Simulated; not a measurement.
## Debugging a many-body input for CaTiO3 (Perovskite)

Aim: the G0W0 gap of CaTiO3 (Perovskite). The first input has a fault.

Method: G0W0 on LDA, plane waves, PAW.

## 1. Starting point

It takes space group Pnma (No. 62, orthorhombic). The conventional cell has a = 5.440 Å, b = 7.639 Å, c = 5.380 Å, α = 90.00°, β = 90.00°, γ = 90.00°. Ca has 10 O at 2.36 to 3.05 Å nearest. Ti has 6 O at 1.95 to 1.96 Å nearest. Nearest to O lie 2 Ti at 1.95 Å and 4 Ca at 2.36 to 3.05 Å. O has 2 Ti at 1.96 Å and 3 Ca at 2.38 to 2.66 Å nearest. Farther neighbours and most contacts between anions are not listed.

The cell and positions come from the Crystallography Open Database and are kept as given unless a step says otherwise. The default PAW set here is soft_2. Its files were made with PBE.

## 2. First try

File input.yaml:

```yaml
crystal:
  lattice:
    - [5.44, 0.0, 0.0]
    - [0.0, 7.639, 0.0]
    - [0.0, 0.0, 5.38]
  atoms:
    - { symbol: Ca, position: [0.0356, 0.25, 0.00648] }
    - { symbol: Ca, position: [0.9644, 0.75, 0.99352] }
    - { symbol: Ca, position: [0.4644, 0.75, 0.50648] }
    - { symbol: Ca, position: [0.5356, 0.25, 0.49352] }
    - { symbol: Ti, position: [0.5, 0.0, 0.0] }
    - { symbol: Ti, position: [0.5, 0.5, 0.0] }
    - { symbol: Ti, position: [0.0, 0.0, 0.5] }
    - { symbol: Ti, position: [0.0, 0.5, 0.5] }
    - { symbol: O, position: [0.9839, 0.25, 0.5711] }
    - { symbol: O, position: [0.0161, 0.75, 0.4289] }
    - { symbol: O, position: [0.5161, 0.75, 0.0711] }
    - { symbol: O, position: [0.4839, 0.25, 0.9289] }
    - { symbol: O, position: [0.2888, 0.0373, 0.2897] }
    - { symbol: O, position: [0.7112, 0.5373, 0.7103] }
    - { symbol: O, position: [0.2112, 0.9627, 0.7897] }
    - { symbol: O, position: [0.7888, 0.4627, 0.2103] }
    - { symbol: O, position: [0.7112, 0.9627, 0.7103] }
    - { symbol: O, position: [0.2888, 0.4627, 0.2897] }
    - { symbol: O, position: [0.7888, 0.0373, 0.2103] }
    - { symbol: O, position: [0.2112, 0.5373, 0.7897] }
kpoints:
  mp_grid: { grid: [2, 2, 2] }
hamiltonian:
  xc: lda
scf:
  occupations: { method: fixed }
gw:
  n_empty_bands: 235
  ecut_chi: 60
  qp_bands: [v4, c4]
  qp_kpoints: band_edges
  screening: { model: contour_deformation }
  nbands: 1
```

Command:

```sh
$ dft run input.yaml --threads 8 --pin off --max-ram 55296MiB --backend cuda --events-out ev --progress --plain --runs-dir out --devices 1 --max-vram 24GiB
```

Numbers of over 12 decimals in the logs are rounded to 6 here.

What it wrote:

```text
Error: YAML parse error: error: line 39 column 3: unknown field `nbands`, expected one of n_empty_bands, n_guard_bands, ecut_chi, ecutfock_ratio, q_mesh, qp_bands, qp_kpoints, plasmon_pole_fit_frequency, screening, pair_densities, static_remainder, bse
  --> <input>:39:3
   |
37 |   qp_kpoints: band_edges
38 |   screening: { model: contour_deformation }
39 |   nbands: 1
   |   ^ unknown field `nbands`, expected one of n_empty_bands, n_guard_bands, ecut_chi, ecutfock_ratio, q_mesh, qp_bands, qp_kpoints, plasmon_pole_fit_frequency, screening, pair_densities, static_remainder, bse
```

It took 0.03 s on 8 threads of AMD EPYC 7R13 (Zen 3), shared host; peak memory 0.028 GiB.

**Diagnosis.**

The program refused the input before any cycle.

The program's message: “Error: YAML parse error: error: line 39 column 3: unknown field `nbands`, expected one of n_empty_bands, n_guard_bands, ecut_chi, ecutfock_ratio, q_mesh, qp_bands, qp_kpoints, plasmon_pole_fit_frequen …”

The fault: a keyword of another program. The key belongs to another code's input; here the screening cutoff is gw.ecut_chi and the count of bands gw.n_empty_bands.

## 3. A better input

Now the one-shot GW correction: screening in the RPA, then the self-energy of the levels asked for.

input.yaml: that of step 2 with these lines changed.

```diff
@@ -33,4 +33,4 @@
 gw:
-  n_empty_bands: 235
-  ecut_chi: 60
+  n_empty_bands: 433
+  ecut_chi: 90
   qp_bands: [v4, c4]
@@ -38,2 +38 @@
   screening: { model: contour_deformation }
-  nbands: 1
```

What it wrote:

```text
GPUs: using 1 of 1 available (devices: 1).
[...]
device memory: the entry about to start is reckoned to put 10.7 GiB on a device that reports 78.6 GiB free (of which the cap on the GPU budget leaves the run 24.0 GiB)
GPU FFT provider: cuFFT
GPU libraries: cuBLAS 13.8.2, cuFFT 12.4.0, cuSOLVER 12.3.4
Crystal: 20 atoms, lattice volume = 223.572 Å³
Basis set: ecut = 420 eV, 4351 PW (Γ)
Bands: 100, of which v1, the nominal top of the filled ones, is band 80 counted from 1 (79 counted from 0)
Symmetry: 8 space group operations
[...]
k-points: 8
[...]
GPU buffer pool allocated for 77760 grid points (all kernels)
GPU transforms: local potential and band sums: pruned to the plane-wave sphere, on 40×54×36
[...]
SCF iter   1: F=—  HF=-23590.520643 eV  |F-HF|=—  |Δ(HF+E_count)|=         —  Δρ=1.85e-2  dr2=6.97e-1  ethr=1.77e-3  ⟨swp⟩=4.1  Hψ=2822  notcnv=0  defer=122
[...]
0    79      8.6500   -26.2067     4.6884   -21.5180  0.7267     8.6497     8.6497  root
     0    80      8.6849   -26.3611     4.7776   -21.5720  0.7253     8.6733     8.6733  root
     0    81     10.9796   -12.7877    -6.5747   -21.0532  0.7348    12.7481    12.6705  root
     0    82     10.9870   -13.1298    -6.4237   -21.2142  0.7326    12.7221    12.6476  root
     0    83     11.0647   -12.8233    -6.6959   -21.2067  0.7301    12.8352    12.7521  root
     0    84     11.2033   -13.0283    -6.9011   -21.6425  0.7258    13.0053    12.9163  root
[...]
5    83     12.3920   -14.8254    -6.7122   -23.2363  0.7077    14.1910    14.0907  root ?
     5    84     12.3920   -14.8254    -6.7122   -23.2363  0.7077    14.1910    14.0907  root ?
[...]
7    81     11.9729   -14.2703    -6.5815   -22.5039  0.7127    13.7111    13.6250  root
     7    82     11.9729   -14.2703    -6.5815   -22.5039  0.7127    13.7111    13.6250  root
     7    83     11.9729   -14.2703    -6.5815   -22.5039  0.7127    13.7111    13.6250  root
     7    84     11.9729   -14.2703    -6.5815   -22.5039  0.7127    13.7111    13.6250  root
[key lines of the parts left out:]
SCF converged after 8 iterations
Free energy (F): -23590.357569 eV
Fermi energy:    8.684900 eV
```

Wall time 5.6 s (1 × NVIDIA H100 80GB HBM3 with 8 threads); peak memory 1.8 GiB.

Numbers from this step:

| Item | Value |
| --- | --- |
| bands summed | 513 |
| RPA ε∞ on this mesh (eigenvalues) | 6.751, 7.209, 7.638 |
| plane waves in the screening matrix | 427 |
| q-points in the mesh | 8 |
| G0W0 gap on the mesh | 3.974 eV |
| k of the valence top | 0, 0, 0 |
| k of the conduction bottom | 0, 0, 0 |
| starting gap on the mesh | 2.295 eV |
| Z at the valence top | 0.7253 |
| Z at the conduction bottom | 0.7326 |
| least direct G0W0 gap on the computed points | 3.974 eV |

The gap on the mesh goes from 2.29 eV to 3.97 eV, a correction of +1.68 eV. Between the two edge states, bare exchange in place of the xc potential would open the gap by 12.87 eV, and correlation takes back 11.20 eV.

## 4. Outcome

| Item | Value |
| --- | --- |
| first try | refused after 0.03 s |
| better run | G0W0 gap on the mesh 3.97 eV (2×2×2 mesh, 433 empty bands, screening to 90 eV) |

What this shows: The second run differs in: empty bands, screening cutoff (eV) and nbands. Bands and cutoff are finite, so the gap is not at the basis limit. The miss can reach some tenths of an eV and take either sign; the mesh is an error of its own. The 2×2×2 mesh is coarse for this cell (its supercell is 11 Å along the shortest edge). The RPA ε∞ on it, from the LDA start, is 6.75, 7.21 and 7.64; such meshes misread the long-range screening, most where the gap is narrow.

[Paths, hosts, dates, memory and timing lines, banners, echoed tables and standing remarks are left out of the program output.]

[Logs are printed without paths, hosts, clocks, repeated set-up lines and the standing remarks that a program may print on its own settings, such as how far it seeks lower states.]

[Runs of the session that timed out or met a known fault of the program may be left out.]

[Cells called generated may have been cut or substituted from an entry of the Crystallography Open Database or the Materials Project.]

[Hosts, paths, dates, database ids (printed as entryN), source tags and the programs' standing remarks are cut or masked in the printed files.]
